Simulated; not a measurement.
**Preparing CaAl2SiO6 (C2) as a host crystal**

Before any defect goes in: CaAl2SiO6 (C2) at rest, and how it screens a charge.

Main program and level: unnamed code; plane-wave PAW DFT, PBEsol; relaxation of the host's cell and atoms; PAW set soft_1, in the first sound run; inputs show where later runs differ.

This is a report of a sequence of runs, with most program output left out.

### Step 1. The structure

It takes space group C2 (No. 5, monoclinic). The conventional cell has a = 9.721 Å, b = 8.721 Å, c = 5.337 Å, α = 90.00°, β = 106.08°, γ = 90.00°. Nearest to Ca lie 8 O at 2.40 to 2.58 Å. Ca has 8 O at 2.39 to 2.57 Å nearest. Nearest to Al lie 4 O at 1.74 to 1.79 Å. Nearest to Al lie 6 O at 1.85 to 2.03 Å. Nearest to Al lie 6 O at 1.90 to 2.07 Å. Nearest to Si lie 4 O at 1.63 to 1.66 Å. Farther neighbours and most contacts between anions are not listed.

### Step 2. Host cell relaxation

Cell and atoms are relaxed together, until forces and stress fall under their thresholds.

cell/input.yaml reads:

```yaml
crystal:
  lattice:
    - [4.860545, -4.360734, 0.0]
    - [4.860545, 4.360734, 0.0]
    - [-1.478667, 0.0, 5.128195]
  atoms:
    - { symbol: Ca, position: [0.311277, 0.688723, 0.0] }
    - { symbol: Ca, position: [0.68912, 0.31088, 0.5] }
    - { symbol: Al, position: [0.383893, 0.186056, 0.961428] }
    - { symbol: Al, position: [0.813944, 0.616107, 0.038572] }
    - { symbol: Al, position: [0.90928, 0.09072, 0.0] }
    - { symbol: Al, position: [0.091094, 0.908906, 0.5] }
    - { symbol: Si, position: [0.613856, 0.805116, 0.533893] }
    - { symbol: Si, position: [0.194884, 0.386144, 0.466107] }
    - { symbol: O, position: [0.177997, 0.013126, 0.862444] }
    - { symbol: O, position: [0.64214, 0.101647, 0.071364] }
    - { symbol: O, position: [0.370451, 0.34244, 0.72357] }
    - { symbol: O, position: [0.986874, 0.822003, 0.137556] }
    - { symbol: O, position: [0.898353, 0.35786, 0.928636] }
    - { symbol: O, position: [0.65756, 0.629549, 0.27643] }
    - { symbol: O, position: [0.804632, 0.969071, 0.618457] }
    - { symbol: O, position: [0.374644, 0.902052, 0.446195] }
    - { symbol: O, position: [0.62218, 0.671057, 0.763628] }
    - { symbol: O, position: [0.030929, 0.195368, 0.381543] }
    - { symbol: O, position: [0.097948, 0.625356, 0.553805] }
    - { symbol: O, position: [0.328943, 0.37782, 0.236372] }
basis:
  ecutwfc: 420
  xc_grid: 2
hamiltonian:
  xc: pbesol
  pseudopotentials: { kind: paw, paw: { folder: soft_1 }, xc_functional: pbe }
kpoints:
  mp_grid: { grid: [5, 5, 6] }
scf:
  occupations: { method: fixed }
  max_iter: 100
relax:
  f_tol: 0.005
  max_steps: 60
  cell: {}
output:
  forces: true
  stress: true
checkpoint:
  write: "../cell.run"
  compress: false
  write_wavefunctions: false
  write_every: 100000
```

Run with:

```bash
$ dft run input.yaml --threads 4 --pin off --max-ram 15073MiB --backend cpu --events-out ev --progress --plain --runs-dir out
```

Elapsed: 3.1 min, on 4 threads of Arm Neoverse V1, shared host; peak memory 0.95 GiB; 12 min of CPU time.

Step by step:

```
step  energy less that of the first step (eV)  largest force component (eV/Å)  pressure (GPa)  volume (Å³)
   1                                   0.0000                          0.0794           -4.49       217.39
   2                                  -0.0894                          0.0737           -1.72       213.03
   3                                  -0.1081                          0.0499            0.03       210.79
   4                                  -0.1089                          0.0377            0.05       210.79
   5                                  -0.1092                          0.0295           -0.01       210.79
   6                                  -0.1093                          0.0056            0.00       210.80
   7                                  -0.1093                          0.0026            0.00       210.79
   8                                  -0.0949                          0.0026           -0.13       210.79
   9                                  -0.0955                          0.0021           -0.01       210.59
 10*                                  -0.0950                          0.0021           -0.01       210.59
```

Relaxation steps marked * repeat the geometry before them on a plane-wave basis chosen anew for their cell, so energy and pressure can jump there. The log counts 2 steps on a newly chosen plane-wave basis, not all of them marked here; energy and pressure can jump at such steps.

The run keeps the 2 symmetry operations that it works with, so distortions that break them were not tested.

```
     cell as run  before   after  change
           a (Å)   6.530   6.461  -1.1 %
           b (Å)   6.530   6.461  -1.1 %
           c (Å)   5.337   5.278  -1.1 %
           α (°)  101.90  101.80  -0.1 %
           β (°)  101.90  101.80  -0.1 %
           γ (°)   83.79   83.71  -0.1 %
volume (Å³/atom)   10.87   10.53  -3.1 %
```

The atoms that moved most (Å, as changes of fractional coordinates times the final cell):

```
atom      dx      dy      dz  length
 O16   0.011   0.018  -0.012   0.024
 O19  -0.011   0.018   0.012   0.024
 O10  -0.004  -0.013   0.019   0.023
 O13   0.004  -0.013  -0.019   0.023
 O17  -0.016   0.016   0.004   0.023
 O20   0.016   0.016  -0.004   0.023
 O11   0.015  -0.010   0.002   0.018
 O14  -0.015  -0.010  -0.002   0.018
```

Numbers from this step:

- pressure: -0.008268 GPa

The relaxation ends with a largest force component of 0.0021 eV/Å and a pressure of -0.01 GPa.

### Step 3. Dielectric tensors of the host

The response to a uniform electric field gives the electronic dielectric tensor.

This step: plane-wave PAW DFPT, PBEsol; dielectric tensors, Born charges and zone-centre modes of the host; PAW set soft_1.

eps/input.yaml reads:

```yaml
crystal:
  lattice:
    - [4.8125973616, -4.3113314834, 0.0068615684]
    - [4.8125973616, 4.3113314834, 0.0068615684]
    - [-1.4568410419, 0.0, 5.072811741]
  atoms:
    - { symbol: Ca, position: [0.3118398546, 0.6881601454, 0.0] }
    - { symbol: Ca, position: [0.6880770581, 0.3119229419, 0.5] }
    - { symbol: Al, position: [0.3848771246, 0.1853066669, 0.96238049] }
    - { symbol: Al, position: [0.8146933331, 0.6151228754, 0.03761951] }
    - { symbol: Al, position: [0.9112236237, 0.0887763763, 0.0] }
    - { symbol: Al, position: [0.0898031068, 0.9101968932, 0.5] }
    - { symbol: Si, position: [0.6130533011, 0.8055639368, 0.5329712855] }
    - { symbol: Si, position: [0.1944360632, 0.3869466989, 0.4670287145] }
    - { symbol: O, position: [0.1788532455, 0.0118181965, 0.863368191] }
    - { symbol: O, position: [0.6437688049, 0.1002924557, 0.0750292823] }
    - { symbol: O, position: [0.3732243045, 0.3429620597, 0.7238749401] }
    - { symbol: O, position: [0.9881818035, 0.8211467545, 0.136631809] }
    - { symbol: O, position: [0.8997075443, 0.3562311951, 0.9249707177] }
    - { symbol: O, position: [0.6570379403, 0.6267756955, 0.2761250599] }
    - { symbol: O, position: [0.8049743813, 0.9696755135, 0.6175136141] }
    - { symbol: O, position: [0.3733509694, 0.9048606044, 0.4438349097] }
    - { symbol: O, position: [0.6187650259, 0.6713323669, 0.7643368684] }
    - { symbol: O, position: [0.0303244865, 0.1950256187, 0.3824863859] }
    - { symbol: O, position: [0.0951393956, 0.6266490306, 0.5561650903] }
    - { symbol: O, position: [0.3286676331, 0.3812349741, 0.2356631316] }
basis:
  ecutwfc: 420
hamiltonian:
  xc: pbesol
  pseudopotentials: { kind: paw, paw: { folder: soft_1 }, xc_functional: pbe }
kpoints:
  mp_grid: { grid: [4, 4, 5] }
scf:
  occupations: { method: fixed }
  max_iter: 100
phonons:
  method: dfpt
  dielectric: true
  rigid_motions: translations
```

Run time: 21 min. Hardware: 4 threads; peak memory 2.9 GiB; 82 min of CPU time.

Electronic dielectric tensor:

```
3.17 0.00 0.05
0.00 3.19 0.00
0.05 0.00 3.27
```

Static dielectric tensor:

```
 9.52  0.00 -0.01
 0.00  8.94  0.00
-0.01  0.00  9.96
```

The principal values of the electronic dielectric tensor are 3.15, 3.19 and 3.29. The principal values of the static dielectric tensor are 8.94, 9.52 and 9.96.

### Step 4. Primitive cell on a dense mesh

A dense mesh gives the host's converged energy, against which the supercell's sampling is tested.

This step: plane-wave PAW DFT, PBEsol; single point of the host's primitive cell on a dense mesh; PAW set soft_1.

dense/input.yaml, as its differences from eps/input.yaml of step 3:

```diff
@@ -28,2 +28,3 @@
   ecutwfc: 420
+  xc_grid: 2
 hamiltonian:
@@ -32,9 +33,5 @@
 kpoints:
-  mp_grid: { grid: [4, 4, 5] }
+  mp_grid: { grid: [5, 5, 6] }
 scf:
-  occupations: { method: fixed }
-  max_iter: 100
-phonons:
-  method: dfpt
-  dielectric: true
-  rigid_motions: translations
+  occupations: { method: fermi_dirac, width: 0.01 }
+  max_iter: 80
```

Run time: 27 s. Hardware: 4 threads; peak memory 0.93 GiB; 1.8 min of CPU time.

### Step 5. Self-consistent run

This step: plane-wave PAW DFT, PBEsol; single point of the defect-free supercell, a test of its k-points; PAW set soft_1.

System of this step: CaAl2SiO6 (C2). The structure is monoclinic, space group C2 (No. 5). The conventional cell has a = 9.625 Å, b = 8.623 Å, c = 5.278 Å, α = 90.00°, β = 105.94°, γ = 90.00°. Nearest to Ca lie 8 O at 2.37 to 2.53 Å. Nearest to Ca lie 8 O at 2.36 to 2.52 Å. Nearest to Al lie 4 O at 1.73 to 1.78 Å. Nearest to Al lie 6 O at 1.84 to 2.01 Å. Nearest to Al lie 6 O at 1.89 to 2.03 Å. Nearest to Si lie 4 O at 1.62 to 1.65 Å. Farther neighbours and most contacts between anions are not listed.

pristine.sampling/input.yaml reads:

```yaml
crystal:
  lattice:
    - [4.8125973616, -4.3113314834, 0.0068615684]
    - [4.8125973616, 4.3113314834, 0.0068615684]
    - [-2.9136820839, 0.0, 10.145623482]
  atoms:
    - { symbol: Ca, position: [0.3118398546, 0.6881601454, 0.0] }
    - { symbol: Ca, position: [0.6880770581, 0.3119229419, 0.25] }
    - { symbol: Al, position: [0.3848771246, 0.1853066669, 0.481190245] }
    - { symbol: Al, position: [0.8146933331, 0.6151228754, 0.018809755] }
    - { symbol: Al, position: [0.9112236237, 0.0887763763, 0.0] }
    - { symbol: Al, position: [0.0898031068, 0.9101968932, 0.25] }
    - { symbol: Si, position: [0.6130533011, 0.8055639368, 0.2664856427] }
    - { symbol: Si, position: [0.1944360632, 0.3869466989, 0.2335143572] }
[... 28 atom lines left out ...]
    - { symbol: O, position: [0.6187650259, 0.6713323669, 0.8821684342] }
    - { symbol: O, position: [0.0303244865, 0.1950256187, 0.691243193] }
    - { symbol: O, position: [0.0951393956, 0.6266490306, 0.7780825452] }
    - { symbol: O, position: [0.3286676331, 0.3812349741, 0.6178315658] }
basis:
  ecutwfc: 420
  xc_grid: 2
hamiltonian:
  xc: pbesol
  pseudopotentials: { kind: paw, paw: { folder: soft_1 }, xc_functional: pbe }
kpoints:
  mp_grid: { grid: [1, 1, 1], shift: [0.25, 0.25, 0.25] }
scf:
  occupations: { method: fermi_dirac, width: 0.01 }
  max_iter: 80
```

It took 3.5 s on 4 threads; peak memory 0.65 GiB; 13 s of CPU time.

Numbers from this step:

```yaml
energy_over_dense_mesh: 0.002133 eV/atom
```

### Step 6. Defect free supercell relaxed from its symmetric sites

This cell, the one that will hold the defects, is built from the relaxed host. Its coarser k-points can move the atoms a little, so it is relaxed from the symmetric sites, as the reference for the test of stability.

This step: plane-wave PAW DFT, PBEsol; relaxation of the defect-free supercell from its symmetric sites; PAW set soft_1.

pristine.symmetric/input.yaml, as its differences from pristine.sampling/input.yaml of step 5:

```diff
@@ -57 +57,12 @@
   max_iter: 80
+output:
+  forces: true
+relax:
+  f_tol: 0.01
+  max_steps: 60
+  escape_saddle: false
+checkpoint:
+  write: "../pristine.symmetric.run"
+  compress: false
+  write_wavefunctions: false
+  write_every: 100000
```

The job ended after 14 s (4 threads; peak memory 0.67 GiB).

The steps of the relaxation:

```
step  energy less that of the first step (eV)  largest force component (eV/Å)
   1                                   0.0000                          0.0532
   2                                  -0.0015                          0.0323
   3                                  -0.0030                          0.0421
   4                                  -0.0031                          0.0378
   5                                  -0.0035                          0.0057
   6                                  -0.0035                          0.0058
```

The run keeps the 4 symmetry operations that it works with, so distortions that break them were not tested.

The atoms that moved most (Å):

```
atom      dx      dy      dz  length
 O17   0.004  -0.012  -0.009   0.015
 O40  -0.004  -0.012   0.009   0.015
 O20  -0.004  -0.012   0.009   0.015
 O37   0.004  -0.012  -0.009   0.015
 O31  -0.002   0.011   0.009   0.015
 O14   0.002   0.011  -0.009   0.015
 O11  -0.002   0.011   0.009   0.015
 O34   0.002   0.011  -0.009   0.015
```

The relaxed structure:

```xyz
40
Lattice="4.8126 -4.3113 0.0069 4.8126 4.3113 0.0069 -2.9137 0.0000 10.1456" Properties=species:S:1:pos:R:3 pbc="T T T"
Ca    4.8126    1.6232    0.0069
Ca    4.0842   -1.6219    2.5433
Al    1.3393   -0.8602    4.8863
Al    6.8290   -0.8602    0.2003
Al    4.8126   -3.5483    0.0069
Al    4.0842    3.5397    2.5433
Si    6.0535    0.8300    2.7118
Si    2.1148    0.8300    2.3748
O    -0.3433   -0.7204    4.3824
O     3.4705   -2.3455    0.3750
O     2.3898   -0.1193    3.6862
O     8.5117   -0.7204    0.7041
O     4.6978   -2.3455    4.7115
O     5.7785   -0.1193    1.4003
O     7.6446    0.7100    3.1406
O     5.5058    2.2942    2.2728
O     5.0989    0.2148    3.8776
O     0.5238    0.7100    1.9459
O     2.6626    2.2942    2.8137
O     3.0695    0.2148    1.2089
Ca    3.3558    1.6232    5.0797
Ca    2.6273   -1.6219    7.6161
Al   -0.1175   -0.8602    9.9591
Al    5.3722   -0.8602    5.2731
Al    3.3558   -3.5483    5.0797
Al    2.6273    3.5397    7.6161
Si    4.5967    0.8300    7.7846
Si    0.6580    0.8300    7.4476
O    -1.8001   -0.7204    9.4552
O     2.0137   -2.3455    5.4479
O     0.9330   -0.1193    8.7590
O     7.0548   -0.7204    5.7770
O     3.2410   -2.3455    9.7843
O     4.3217   -0.1193    6.4732
O     6.1877    0.7100    8.2134
O     4.0489    2.2942    7.3456
O     3.6421    0.2148    8.9505
O    -0.9330    0.7100    7.0187
O     1.2057    2.2942    7.8865
O     1.6126    0.2148    6.2817
```

First to last step the energy falls by 0.004 eV; the largest move, 0.015 Å, is that of O17 and 3 other atoms alike.

### Step 7. Defect free supercell relaxed from displaced atoms

This step: plane-wave PAW DFT, PBEsol; relaxation of the defect-free supercell from random displacements, a test of the host's stability; PAW set soft_1.

pristine.rattled/input.yaml, as its differences from pristine.symmetric/input.yaml of step 6:

```diff
@@ -61,6 +61,6 @@
   f_tol: 0.01
-  max_steps: 60
-  escape_saddle: false
+  max_steps: 120
+  random_displacement: { amplitude: 0.08, seed: 1380 }
 checkpoint:
-  write: "../pristine.symmetric.run"
+  write: "../pristine.rattled.run"
   compress: false
```

The job ended after 14 s (4 threads; peak memory 0.67 GiB).

Relaxation path:

```
step  energy less that of the first step (eV)  largest force component (eV/Å)
   1                                   0.0000                          5.6595
   2                                  -1.6867                          3.5775
   3                                  -2.6129                          0.1580
   4                                  -2.6315                          0.0188
   5                                  -2.6317                          0.0026
```

The atoms that moved most (Å, from the sites as typed, ahead of the random displacement, the mean shift of all atoms taken out):

```
atom      dx      dy      dz  length
 O17   0.004  -0.012  -0.008   0.015
 O20  -0.004  -0.011   0.008   0.015
 O40  -0.004  -0.011   0.008   0.015
 O37   0.004  -0.011  -0.008   0.014
 O31  -0.002   0.011   0.009   0.014
 O14   0.002   0.011  -0.009   0.014
 O11  -0.002   0.011   0.009   0.014
 O34   0.002   0.011  -0.009   0.014
```

Final coordinates:

```xyz
40
Lattice="4.8126 -4.3113 0.0069 4.8126 4.3113 0.0069 -2.9137 0.0000 10.1456" Properties=species:S:1:pos:R:3 pbc="T T T"
Ca    4.8108    1.6154    0.0148
Ca    4.0821   -1.6299    2.5513
Al    1.3374   -0.8681    4.8941
Al    6.8271   -0.8682    0.2081
Al    4.8107   -3.5563    0.0147
Al    4.0823    3.5318    2.5511
Si    6.0514    0.8219    2.7196
Si    2.1131    0.8219    2.3828
O    -0.3451   -0.7280    4.3901
O     3.4692   -2.3530    0.3833
O     2.3882   -0.1277    3.6940
O     8.5095   -0.7279    0.7121
O     4.6954   -2.3532    4.7193
O     5.7764   -0.1277    1.4084
O     7.6423    0.7022    3.1487
O     5.5039    2.2861    2.2804
O     5.0970    0.2072    3.8859
O     0.5221    0.7023    1.9536
O     2.6605    2.2862    2.8217
O     3.0677    0.2073    1.2166
Ca    3.3540    1.6152    5.0877
Ca    2.6254   -1.6298    7.6238
Al   -0.1194   -0.8681    9.9670
Al    5.3702   -0.8682    5.2811
Al    3.3537   -3.5565    5.0876
Al    2.6254    3.5317    7.6241
Si    4.5946    0.8220    7.7925
Si    0.6562    0.8219    7.4556
O    -1.8018   -0.7279    9.4630
O     2.0119   -2.3532    5.4561
O     0.9314   -0.1276    8.7668
O     7.0528   -0.7280    5.7850
O     3.2388   -2.3531    9.7917
O     4.3195   -0.1276    6.4813
O     6.1856    0.7022    8.2215
O     4.0472    2.2862    7.3534
O     3.6400    0.2074    8.9587
O    -0.9347    0.7022    7.0265
O     1.2037    2.2862    7.8948
O     1.6107    0.2073    6.2893
```

The relaxation ends 66 meV an atom lower than the displaced start, with a largest force component of 0.0026 eV/Å.

### Step 8. What came out

```yaml
primitive_cell_vectors_lengths: 6.461, 6.461, 5.278 Å
electronic_dielectric_constant: principal values (3.15, 3.19, 3.29)
static_dielectric_constant: principal values (8.94, 9.52, 9.96)
gap_on_the_k_mesh_of_the_response_run_pbesol: 4.64 eV
supercell_relaxed_in_its_symmetry_less_the_displaced_and_relaxed_one: 0.000 eV
energy_an_atom_at_one_point_at_less_that_on_the_dense_mesh: 0.002 eV
```

Step 7: The energy fell by 2.632 eV from the randomly displaced start; against the sites as typed, O17 ends farthest off, by 0.01 Å, once the mean shift is taken out. The displaced cell ends within 0.01 eV of the symmetric one relaxed in its symmetry, so no lower structure shows in this supercell. The k-mesh can miss the band edges, so this gap is an upper bound at this level. All at zero temperature.

[Logs are printed without paths, hosts, clocks, repeated set-up lines and the standing remarks that a program may print on its own settings, such as how far it seeks lower states.]

[Hosts, paths, dates, database ids (printed as entryN), source tags and the programs' standing remarks are cut or masked in the printed files.]

[Runs of the host that timed out are not shown.]

[For some hosts the program warned that the k-mesh of the response run may be too coarse for force constants and the static dielectric constant; such warnings are not always shown.]
